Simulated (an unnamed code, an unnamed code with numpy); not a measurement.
# LiF (Griceite): band edges, effective masses and transport, part 2 of 2

How do electrons and holes move in LiF (Griceite)? Find the band edges, their curvature and the transport coefficients against doping.

unnamed code; DFT LDA, scalar-relativistic, plane waves, norm-conserving pseudopotentials.

So far. Step 2 (A first look on a coarse mesh): The cell starts stretched (-6.6 GPa), and the mesh shows a gap of 8.86 eV. Step 4 (Bands over the whole zone): On this path the gap is nearly direct (within 0.01 eV), 8.86 eV, with the valence top between K and Γ and the conduction bottom at Γ.

**7. Curvature at the band edges**

The curvature is taken from levels at small steps around each extremum, in 13 directions and at two step lengths.

input.yaml

```yaml
crystal:
  lattice:
    - [0.0, 2.014, 2.014]
    - [2.014, 0.0, 2.014]
    - [2.014, 2.014, 0.0]
  atoms:
    - { symbol: Li, position: [0.0, 0.0, 0.0] }
    - { symbol: F, position: [0.5, 0.5, 0.5] }
kpoints:
  mp_grid: { grid: [10, 10, 10] }
hamiltonian:
  xc: lda
  pseudopotentials: { kind: nc }
scf:
  occupations: { method: gaussian, width: 0.01 }
  n_extra_bands: 8
output:
  eigenvalues: true
  eigenstates:
    kpoints:
      - [0.0, 0.0, 0.0]
      - [0.0, 0.002564304, 0.002564304]
      - [0.002564304, 0.0, 0.002564304]
      - [0.002564304, 0.002564304, 0.0]
      - [0.001813237, 0.001813237, 0.003626474]
      - [-0.001813237, 0.001813237, 0.0]
      - [0.001813237, 0.003626474, 0.001813237]
      - [-0.001813237, 0.0, 0.001813237]
      [... 98 more points cut here ...]
checkpoint:
  read: start.run
  write: ck
  compress: false
  write_wavefunctions: false
  write_every: 100000
```

Run with:

```bash
dft run input.yaml --threads 4 --pin off --max-ram 9216MiB --backend cpu --events-out ev --progress --plain --runs-dir out
```

The program printed:

```text
[...]
Crystal: 2 atoms, lattice volume = 16.338 Å³
Basis set: ecut = 1142.878222 eV, 1459 PW (Γ)
Bands: 13, of which v1, the nominal top of the filled ones, is band 5 counted from 1 (4 counted from 0)
Symmetry: 48 space group operations
[...]
k-points: 47 of 1000
[...]
SCF iter   2: F=-866.149244 eV  HF=-866.149244 eV  |F-HF|=2.05e-12  |Δ(HF+E_count)|=  1.46e-10  Δρ=6.22e-7  dr2=8.51e-12  ethr=1.00e-12  ⟨swp⟩=4.1  Hψ=1737  notcnv=0
SCF 1 converged in 2 iterations: F = -866.149244 eV  dr2 = 8.51e-12
[...]
SCF converged after 2 iterations
Free energy (F): -866.149244 eV
[...]
Internal energy: -866.149244 eV  (E = F + TS)
E sigma→0 (E₀):  -866.149244 eV
Fermi energy:    4.932892 eV
[...]
--- Band table (eV; the first three rows and the last of 47) ---
  k-point 0: bands = [... 1 lower, -19.0085, 0.5007, 0.5007, 0.5007, 9.3650, 23.9981, 23.9981, 23.9981, ... 4 higher]
  k-point 1: bands = [... 1 lower, -18.9691, 0.2081, 0.4776, 0.4776, 9.6503, 21.3864, 22.7837, 22.7837, ... 4 higher]
  k-point 2: bands = [... 1 lower, -18.8632, -0.4927, 0.4183, 0.4183, 10.2778, 18.9285, 21.2951, 21.2951, ... 4 higher]
  k-point 46: bands = [... 1 lower, -18.3059, -1.9450, -1.3110, -0.3254, 15.0487, 15.3668, 17.5735, 19.5243, ... 4 higher]
```

Run time: 1.3 s. Hardware: 4 threads of Arm Neoverse V1, shared host; peak memory 0.27 GiB.

Numbers from this step:

- gap: 8.863 eV
- least direct gap at the extrema: 8.864 eV

Principal masses from central differences at 0.008 and 0.03 1/Å; none where several bands meet, where no mass tensor could be fitted or where the gap at the point is too small for a parabola. Band extrema:

```
      band     point  k1      k2       k3  valleys in the zone  degeneracy  E - E_VBM (eV)  direct gap there (eV)  m1 (m_e)  m2 (m_e)  m3 (m_e)  DOS mass of one valley (m_e)  conductivity mass (m_e)  non-parabolicity (1/eV)
conduction         Γ   0       0        0                    1           1           8.863                  8.864     0.903     0.903     0.903                         0.903                    0.903                        -
   valence  Γ-K 0.15   0  0.0556  -0.0556                   12           1               0                  9.105      1.19       3.8      62.5                          6.56                     2.68                        -
```

Cartesian directions of the cell. Directional masses, by row:

```
      band     point  branch from the edge  offset from the edge (eV)  m along 100 (m_e)  m along 010 (m_e)  m along 001 (m_e)  m along 110 (m_e)  m along 101 (m_e)  m along 011 (m_e)  m along 111 (m_e)
conduction         Γ                     1                          0              0.902              0.902              0.902              0.903              0.903              0.903              0.903
   valence  Γ-K 0.15                     1                          0               3.78               2.33               2.33               2.89               2.89               1.19               1.54
   valence  Γ-K 0.15                     2                     0.0673                  -               3.63               3.63                  -                  -               3.96                  -
```

The band alignment (eV, zero at the valence-band maximum):

```
                  energy (eV)
    conduction Γ         8.86
valence Γ-K 0.15         0.00
valence Γ-K 0.15        -0.07
```

The refined gap is 8.863 eV, within a few meV of the value on the ground-state mesh.

**8. Transport from the interpolated bands**

The bands are interpolated by star functions and summed on a fine mesh. With rigid bands and one relaxation time τ, the Seebeck coefficient is free of τ and the conductivities scale with it.

This step: DFT LDA, scalar-relativistic, plane waves, norm-conserving pseudopotentials (unnamed code with numpy post-processing).

Numbers from this step:

```
hole density-of-states mass at 300 K     : 20.1 m_e, all valleys
electron density-of-states mass at 300 K : 0.905 m_e, all valleys; rough where light
gap used                                 : 8.863 eV
```

Rigid bands, constant relaxation time; rows that the mesh does not resolve are left out; x, y and z agree. Transport, by row, the first 40 of 48 rows:

```
T (K)  doping (cm^-3, + holes)  mu - E_VBM (eV)  S x (uV/K)  sigma/tau x (1/(Ω m s))  kappa_e/tau x (W/(m K s))  S² sigma/tau x (W/(m K² s))  R_H, B along z (cm³/C)  Lorenz number (1e-8 V²/K²)  conductivity mass (m_e)  minority/majority carriers  mean S with tau ~ 1/DOS (uV/K)
  300                 -1.00e21            9.239       -28.7                  2.73e19                    1.97e14                      2.25e10                 -0.0062                         2.4                     1.03                   1.40e-155                           -15.5
  300                 -3.00e20            9.035       -60.1                  8.81e18                    6.04e13                      3.19e10                 -0.0208                        2.29                     0.96                   1.30e-151                           -38.1
  300                 -1.00e20             8.94      -115.6                  3.00e18                    1.88e13                      4.01e10                 -0.0624                        2.09                    0.939                   1.50e-149                           -84.1
  300                 -3.00e19            8.883      -199.7                  9.06e17                    5.29e12                      3.61e10                  -0.208                        1.95                    0.934                   4.40e-148                          -159.5
  300                 -1.00e19            8.847      -287.6                  3.03e17                    1.72e12                      2.50e10                  -0.623                        1.89                    0.931                   5.40e-147                          -242.9
  300                 -3.00e18            8.813      -388.8                  9.10e16                    5.10e11                      1.38e10                   -2.08                        1.87                    0.929                   6.70e-146                          -342.1
  300                 -1.00e18            8.784      -482.7                  3.03e16                    1.70e11                       7.07e9                   -6.23                        1.86                    0.929                   6.20e-145                          -435.4
  300                 -1.00e17            8.724      -680.8                  3.03e15                    1.69e10                       1.41e9                   -62.3                        1.86                    0.929                   6.30e-143                          -633.2
  300                  1.00e17           0.2592        1046                  8.59e14                     4.28e9                       9.41e8                    39.7                        1.66                     3.28                   6.30e-143                            1020
  300                  1.00e18           0.1997         848                  8.59e15                    4.28e10                       6.18e9                    3.97                        1.66                     3.28                   6.30e-145                           822.1
  300                  3.00e18           0.1713       753.3                  2.58e16                    1.28e11                      1.46e10                    1.32                        1.66                     3.28                   7.00e-146                           727.4
  300                  1.00e19           0.1401       649.6                  8.59e16                    4.28e11                      3.63e10                   0.397                        1.66                     3.28                   6.30e-147                           623.7
  300                  3.00e19           0.1116         555                  2.58e17                    1.28e12                      7.94e10                   0.132                        1.66                     3.28                   7.00e-148                           529.2
  300                  1.00e20           0.0801       451.5                  8.58e17                    4.29e12                      1.75e11                  0.0396                        1.67                     3.28                   6.20e-149                           425.8
  300                  3.00e20           0.0507       357.4                  2.57e18                    1.29e13                      3.28e11                  0.0131                        1.68                     3.29                   6.60e-150                           332.3
  300                  1.00e21            0.016       255.9                  8.48e18                    4.40e13                      5.55e11                  0.0039                        1.73                     3.32                   5.20e-151                           232.1
  600                 -1.00e21            9.232       -56.4                  2.71e19                    3.75e14                      8.64e10                -0.00619                         2.3                     1.04                    1.50e-77                           -32.1
  600                 -3.00e20            9.022      -112.1                  8.67e18                    1.09e14                      1.09e11                 -0.0208                         2.1                    0.975                    2.90e-75                           -77.3
  600                 -1.00e20            8.914      -187.1                  2.95e18                    3.44e13                      1.03e11                 -0.0624                        1.94                    0.955                    7.10e-74                          -145.9
  600                 -3.00e19            8.833        -283                  8.91e17                    9.99e12                      7.14e10                  -0.208                        1.87                    0.949                    1.10e-72                            -238
  600                 -1.00e19            8.771      -375.2                  2.98e17                    3.29e12                      4.19e10                  -0.623                        1.84                    0.947                    1.10e-71                          -328.9
  600                 -3.00e18            8.706      -478.1                  8.94e16                    9.84e11                      2.04e10                   -2.08                        1.84                    0.946                    1.30e-70                          -431.2
  600                 -1.00e18            8.649      -572.5                  2.98e16                    3.28e11                       9.77e9                   -6.23                        1.83                    0.946                    1.20e-69                          -525.5
  600                 -1.00e17             8.53      -770.9                  2.98e15                    3.27e10                       1.77e9                   -62.3                        1.83                    0.946                    1.20e-67                          -723.7
  600                  1.00e17           0.5625        1127                  8.18e14                     8.33e9                       1.04e9                    36.7                         1.7                     3.44                    1.20e-67                               -
  600                  1.00e18           0.4435       928.7                  8.18e15                    8.33e10                       7.06e9                    3.67                         1.7                     3.44                    1.20e-69                           897.3
  600                  3.00e18           0.3866       834.1                  2.45e16                    2.50e11                      1.71e10                    1.22                         1.7                     3.44                    1.30e-70                           802.6
  600                  1.00e19           0.3244       730.3                  8.18e16                    8.33e11                      4.36e10                   0.367                         1.7                     3.44                    1.20e-71                           698.8
  600                  3.00e19           0.2675       635.7                  2.45e17                    2.50e12                      9.92e10                   0.122                         1.7                     3.44                    1.30e-72                           604.2
  600                  1.00e20           0.2049         532                  8.18e17                    8.34e12                      2.31e11                  0.0366                         1.7                     3.45                    1.20e-73                           500.6
  600                  3.00e20           0.1473       437.6                  2.45e18                    2.51e13                      4.70e11                  0.0122                         1.7                     3.45                    1.30e-74                           406.2
  600                  1.00e21           0.0821       334.9                  8.15e18                    8.42e13                      9.14e11                 0.00364                        1.72                     3.46                    1.10e-75                           303.5
  900                 -1.00e21            9.222       -82.4                  2.68e19                    5.32e14                      1.82e11                -0.00619                         2.2                     1.05                    2.10e-51                           -49.2
  900                 -3.00e20                9      -152.6                  8.52e18                    1.54e14                      1.98e11                 -0.0208                           2                    0.993                    1.20e-49                            -111
  900                 -1.00e20            8.872      -235.1                  2.89e18                    4.94e13                      1.60e11                 -0.0623                         1.9                    0.975                    1.90e-48                          -189.3
  900                 -3.00e19            8.763      -334.3                  8.73e17                    1.45e13                      9.76e10                  -0.208                        1.85                    0.968                    2.50e-47                          -286.5
  900                 -1.00e19            8.674      -427.6                  2.92e17                    4.82e12                      5.33e10                  -0.623                        1.84                    0.967                    2.40e-46                          -379.1
  900                 -3.00e18            8.579      -530.9                  8.75e16                    1.44e12                      2.47e10                   -2.08                        1.83                    0.966                    2.70e-45                          -482.2
  900                 -1.00e18            8.493      -625.5                  2.92e16                    4.80e11                      1.14e10                   -6.23                        1.83                    0.966                    2.50e-44                          -576.6
  900                 -1.00e17            8.314      -823.8                  2.92e15                    4.80e10                       1.98e9                   -62.3                        1.83                    0.966                    2.50e-42                            -775
```

Mean of the diagonal. The Seebeck coefficient by p-type doping:

```
p-type doping (cm^-3)  300 K (μV/K)  600 K (μV/K)  900 K (μV/K)
               1.0e17          1046          1127          1172
               1.0e18           848           929           974
               3.0e18           753           834           879
               1.0e19           650           730           775
               3.0e19           555           636           681
               1.0e20           452           532           577
               3.0e20           357           438           482
               1.0e21           256           335           379
```

The density of states by energy, zero at the valence-band maximum; read off at these points:

```
energy (eV)  density of states (states/eV/cell)
      -1.50                                1.53
      -1.00                                1.93
      -0.50                                3.51
      -0.26                                3.71
       0.00                               0.713
       0.50                                   0
       1.00                                   0
       1.50                                   0
       2.00                                   0
       2.50                                   0
       3.00                                   0
       3.50                                   0
       4.00                                   0
       4.50                                   0
       5.00                                   0
       5.50                                   0
       6.00                                   0
       6.50                                   0
       7.00                                   0
       7.50                                   0
       8.00                                   0
       8.50                                   0
       9.00                              0.0365
       9.50                                 0.1
      10.00                               0.182
```

Settings: bands on 22×22×22 points, 2036 star functions (5 a point), sums on 120×120×120; no shift of the gap.

The thermal density-of-states mass of electrons, 0.91 mₑ, agrees with 0.90 mₑ from the curvature and the valley count.

**9. Results**

| Quantity | Value |
| --- | --- |
| gap | 8.863 eV, indirect |
| valence-band maximum | Γ–K at 0.15 |
| conduction-band minimum | Γ |
| electron masses (mₑ) | 0.903, 0.903, 0.903 |
| hole masses (mₑ) | 1.19, 3.8, 62.5 |
| hole valleys | 12 |
| Seebeck coefficient at 300 K, n-type 1e19 cm⁻³ (x, y, z) | -288, -288, -288 µV/K |
| Seebeck coefficient at 300 K, p-type 1e19 cm⁻³ (x, y, z) | 650, 650, 650 µV/K |

What this shows: LiF (Griceite) has an indirect gap of 8.86 eV at this level, from Γ–K at 0.15 to Γ, with conductivity masses of 0.90 mₑ (from the curvature) for electrons and 2.7 mₑ for holes. The conduction valley is nearly isotropic. At 1e20 cm⁻³ and 300 K the power factor over τ is larger for holes, by a factor of 4.4; equal relaxation times are assumed, which favours heavy bands. Between 1e17 and 1e18 cm⁻³ the Seebeck coefficient of holes falls by 198 µV/K, the (k/e) ln 10 = 198 µV/K a decade of a non-degenerate gas. Holes in wide-gap halides tend to trap themselves and hop, and such crystals are hard to dope, so the p-type rows are formal. Semilocal functionals usually give gaps that are too small, and light masses that are too light along with them. The cell is held at the given size, where this functional leaves a pressure of -6.6 GPa; gaps, masses and elastic constants belong to that cell. A valley off the symmetry points is so flat that its masses mean little at room temperature.

[Launcher and loader lines and one remark on files are left out of these logs.]

[Logs are printed without paths, hosts, clocks, repeated set-up lines and the standing remarks that a program may print on its own settings, such as how far it seeks lower states.]

[Hosts, paths, dates, database ids (printed as entryN), source tags and the programs' standing remarks are cut or masked in the printed files.]
